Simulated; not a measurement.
## From J_ij to an ordering temperature, by hand: CuH4Cl2O2 (Eriochalcite)

Task: from a short table of exchange couplings for CuH4Cl2O2 (Eriochalcite), derive the molecular field and what follows from it.

Program: an electronic-structure code. Level of theory: PBEsol with U = 6 eV on Cu d; plane-wave spin-polarised DFT, collinear, default PAW files, exchange couplings from one run's states. Results are calculated unless marked as measured.

In doubt: couplings from runs with rigid moments are approximate, which bears on exchange couplings and what follows from them.

## (1) Starting point

It takes space group Pmna (No. 53, orthorhombic). Conventional cell: a = 8.056 Å, b = 3.728 Å, c = 7.395 Å, α = 90.00°, β = 90.00°, γ = 90.00°. Cu has 2 O at 1.93 Å and 4 Cl at 2.27 to 2.91 Å and 4 H at 2.59 Å nearest. H has 1 O at 0.95 Å nearest. Nearest to Cl lie 4 H at 2.24 to 2.89 Å and 2 Cu at 2.27 to 2.91 Å. Nearest to O lie 2 H at 0.95 Å and 1 Cu at 1.93 Å. Farther neighbours and most contacts between anions are not listed.

## (2) What the run gave

File input.yaml:

```yaml
crystal:
  lattice:
    - [8.056, 0.0, 0.0]
    - [0.0, 7.456, 0.0]
    - [0.0, 0.0, 7.395]
  atoms:
    - { symbol: Cu, position: [0.0, 0.0, 0.0], spin: 0.6 }
    - { symbol: Cu, position: [0.0, 0.5, 0.0], spin: -0.6 }
    - { symbol: Cu, position: [0.5, 0.0, 0.5], spin: -0.6 }
    - { symbol: Cu, position: [0.5, 0.5, 0.5], spin: 0.6 }
    - { symbol: H, position: [0.3065, 0.06475, 0.0822] }
    - { symbol: H, position: [0.3065, 0.56475, 0.0822] }
    - { symbol: H, position: [0.1935, 0.06475, 0.4178] }
    - { symbol: H, position: [0.1935, 0.56475, 0.4178] }
    - { symbol: H, position: [0.1935, 0.43525, 0.5822] }
    - { symbol: H, position: [0.1935, 0.93525, 0.5822] }
    - { symbol: H, position: [0.3065, 0.43525, 0.9178] }
    - { symbol: H, position: [0.3065, 0.93525, 0.9178] }
    - { symbol: H, position: [0.6935, 0.43525, 0.9178] }
    - { symbol: H, position: [0.6935, 0.93525, 0.9178] }
    - { symbol: H, position: [0.8065, 0.43525, 0.5822] }
    - { symbol: H, position: [0.8065, 0.93525, 0.5822] }
    - { symbol: H, position: [0.8065, 0.06475, 0.4178] }
    - { symbol: H, position: [0.8065, 0.56475, 0.4178] }
    - { symbol: H, position: [0.6935, 0.06475, 0.0822] }
    - { symbol: H, position: [0.6935, 0.56475, 0.0822] }
    - { symbol: Cl, position: [0.0, 0.1902, 0.2402] }
    - { symbol: Cl, position: [0.0, 0.6902, 0.2402] }
    - { symbol: Cl, position: [0.5, 0.1902, 0.2598] }
    - { symbol: Cl, position: [0.5, 0.6902, 0.2598] }
    - { symbol: Cl, position: [0.5, 0.3098, 0.7402] }
    - { symbol: Cl, position: [0.5, 0.8098, 0.7402] }
    - { symbol: Cl, position: [0.0, 0.3098, 0.7598] }
    - { symbol: Cl, position: [0.0, 0.8098, 0.7598] }
    - { symbol: O, position: [0.239, 0.0, 0.0] }
    - { symbol: O, position: [0.239, 0.5, 0.0] }
    - { symbol: O, position: [0.261, 0.0, 0.5] }
    - { symbol: O, position: [0.261, 0.5, 0.5] }
    - { symbol: O, position: [0.761, 0.0, 0.0] }
    - { symbol: O, position: [0.761, 0.5, 0.0] }
    - { symbol: O, position: [0.739, 0.0, 0.5] }
    - { symbol: O, position: [0.739, 0.5, 0.5] }
magnetization:
  spin_polarized: true
kpoints:
  mp_grid: { grid: [4, 4, 4] }
  band_path:
    path:
      - [0.0, 0.0, 0.0]
      - [0.5, 0.0, 0.0]
      - [0.5, 0.5, 0.0]
      - [0.0, 0.0, 0.0]
      - [0.0, 0.0, 0.5]
      - [0.5, 0.5, 0.5]
      - [0.0, 0.5, 0.0]
    npoints: 11
hamiltonian:
  xc: pbesol
  hubbard:
    sites: [{ species: Cu, l: d, u_eff: 6.0, starting_ns: occupation_matrices }]
    projectors: ortho-atomic
scf:
  occupations: { method: fermi_dirac, width: 0.05 }
  lower_state_search: "off"
output:
  write_bands: true
  eigenstates:
    nscf_kmesh: { grid: [4, 4, 4] }
    top_band: c147
    exchange_couplings: { magnetic: [{ species: Cu }] }
checkpoint:
  read: ground.run
```

On the command line:

```console
dft run input.yaml --threads 32 --pin off --max-ram 92160MiB --backend cuda --events-out ev --progress --plain --runs-dir out --max-vram 78GiB
```

Numbers of over 12 decimals in the logs are rounded to 6 here.

Output:

```text
Warning: checkpoint.read: this deck types DFT+U occupations (hamiltonian.hubbard.sites[].starting_ns) that are not shown to be those of the saved run. The run lays them and its moments on the saved charge alone, without the saved matrices and orbitals. Where it can, it adopts starting moments for atoms that the deck gives none. It can end on another state than the saved one. A deck that types no starting_ns takes the saved state as far as its other differences allow
[...]
k-point 26 ↓: bands = ["-109.9285", "-109.9285", "-109.0818", "-109.0818", "-67.9341", "-67.9341", "-67.7924", "-67.7924", "-66.8080", "-66.8080", "-66.7948", "-66.7948", "-66.5643", "-66.5643", "-66.2319", "-66.2319", "-18.3530", "-18.3530", "-18.2708", "-18.2708", "-18.2401", "-18.2401", "-18.1970", "-18.1970", "-11.6136", "-11.6136", "-11.4670", "-11.4670", "-11.4040", "-11.4040", "-11.3252", "-11.3252", "-6.467 [...]
Occupation matrices written to <dir>
[key lines of the parts left out:]
SCF converged after 16 iterations
```

Run time: 30 s. Hardware: 1 × NVIDIA GB200 with 32 threads of Arm Neoverse V2, shared host; peak memory 6 GiB.

This run about the antiferromagnetic state, at constrained moments, gave the couplings below. The convention is E = −Σ J_ij e_i·e_j over ordered pairs of unit vectors, so every pair counts twice and J > 0 favours parallel moments. The Cu atoms that carry the moments see the same couplings, so one of them stands for all; s is +1 for neighbours whose moment is parallel in this state and −1 for opposed ones.

```csv
distance (Å),neighbours z,s,J (meV)
3.73,2,-1,-0.0773
5.47,4,-1,0.0309
6.62,8,+1,0.0244
7.39,2,+1,0.00343
7.46,2,+1,0.0119
8.06,2,+1,0.00234
8.28,2,-1,-0.323
8.28,2,-1,-6e-05
```

Shells beyond 8.28 Å are left out: from this cut on the running sum stays, over the next shells, within 2.5 % of the sum out to 11.2 Å, so closeness to the program's value is partly built in; the exercise shows the formula.

## (3) The molecular field

In mean field each spin sees h = 2 J₀ m along its own direction, with J₀ = Σ z s J (the 2 comes from counting each pair twice). For classical unit spins m = coth x − 1/x with x = h/k_BT, which is x/3 for small x, so order sets in at k_BT = 2 J₀/3.

| distance (Å) | z × s × J | term (meV) | running J₀ (meV) | 2 J₀/3k_B (K) |
| --- | --- | --- | --- | --- |
| 3.73 | 2 × (-1) × (-0.0773) | 0.155 | 0.155 | 1.20 |
| 5.47 | 4 × (-1) × (0.0309) | -0.124 | 0.0310 | 0.240 |
| 6.62 | 8 × (+1) × (0.0244) | 0.195 | 0.226 | 1.75 |
| 7.39 | 2 × (+1) × (0.00343) | 0.00686 | 0.233 | 1.80 |
| 7.46 | 2 × (+1) × (0.0119) | 0.0238 | 0.257 | 1.99 |
| 8.06 | 2 × (+1) × (0.00234) | 0.00468 | 0.262 | 2.02 |
| 8.28 | 2 × (-1) × (-0.323) | 0.646 | 0.908 | 7.02 |
| 8.28 | 2 × (-1) × (-6e-05) | 1.2e-4 | 0.908 | 7.02 |

With k_B = 0.08617 meV/K: T = 2 × 0.9077 / (3 × 0.08617) = 7.02 K. The program, summing all shells, gives 7.07 K.

## (4) A check against total energies

The energy of a collinear order is −Σ z s J a spin, with the signs s of that order. Summed by program over every pair out to 11.2 Å, against the free energies of self-consistent runs at a smearing of 0.05 eV (meV a magnetic atom, above «antiferro q=(0,1/2,0) +−−+»; q in fractions of the reciprocal vectors of the smallest cell):

| typed order | from the couplings | self-consistent | largest moment (μB) |
| --- | --- | --- | --- |
| antiferro q=(0,1/2,0) +−+− | 0.133 | 0.0960 | 0.63 |
| antiferro q=(0,0,1/2) +−+− | 0.399 | 0.336 | 0.63 |
| ferro ++ | 1.35 | 1.31 | 0.64 |
| antiferro +− | 1.99 | 1.97 | 0.64 |

## (5) What came out

| Property | Result |
| --- | --- |
| J₀ from the table | 0.908 meV |
| mean-field temperature by hand | 7.02 K |
| mean-field temperature of the program | 7.07 K |

**Reading.** The table gives J₀ = 0.908 meV and a mean-field temperature of 7.02 K, 0.65 % from the program's value. Summed by distance, the neighbours at 8.28 Å support the order most, with 0.646 meV. The negative terms, 1 of 8, work against the order and lower J₀ by 0.124 meV together. The couplings miss the energies of the other orders by up to 39 %; leaving out the last 1 Å of pairs moves the sums by under 0.01 meV. Fluctuations lower the estimate: 4.14 K by Tyablikov, against 7.07 K in mean field.

To bear in mind: In sibling runs with other settings (the kind of rotation, the Hubbard U, the functional and Hund's J; 7 of 7 at rigid moments) the mean-field temperature, where this order stays the lowest by its couplings, runs from 5.12 to 16.7 K. This exercise is set only for crystals whose listed pairs give the program's mean-field value within 4 %, so that agreement is no test of the method. Temperatures are for classical spins of fixed length. The cell is a database entry; whether it is the phase that this substance takes at low temperature was not checked, so the results belong to this structure alone. The program's own search for lower states was off in the run that this rests on.

[Logs and program files are shortened in this print: banners, set-up blocks, solver, clock and traceback lines can be left out without a mark of their own.]

[Logs are printed without paths, hosts, clocks, repeated set-up lines and the standing remarks that a program may print on its own settings, such as how far it seeks lower states.]

[Hosts, paths, dates, database ids (printed as entryN), source tags and the programs' standing remarks are cut or masked in the printed files.]

[Where a cell is said to come from a database of computed structures, the database is the Materials Project.]
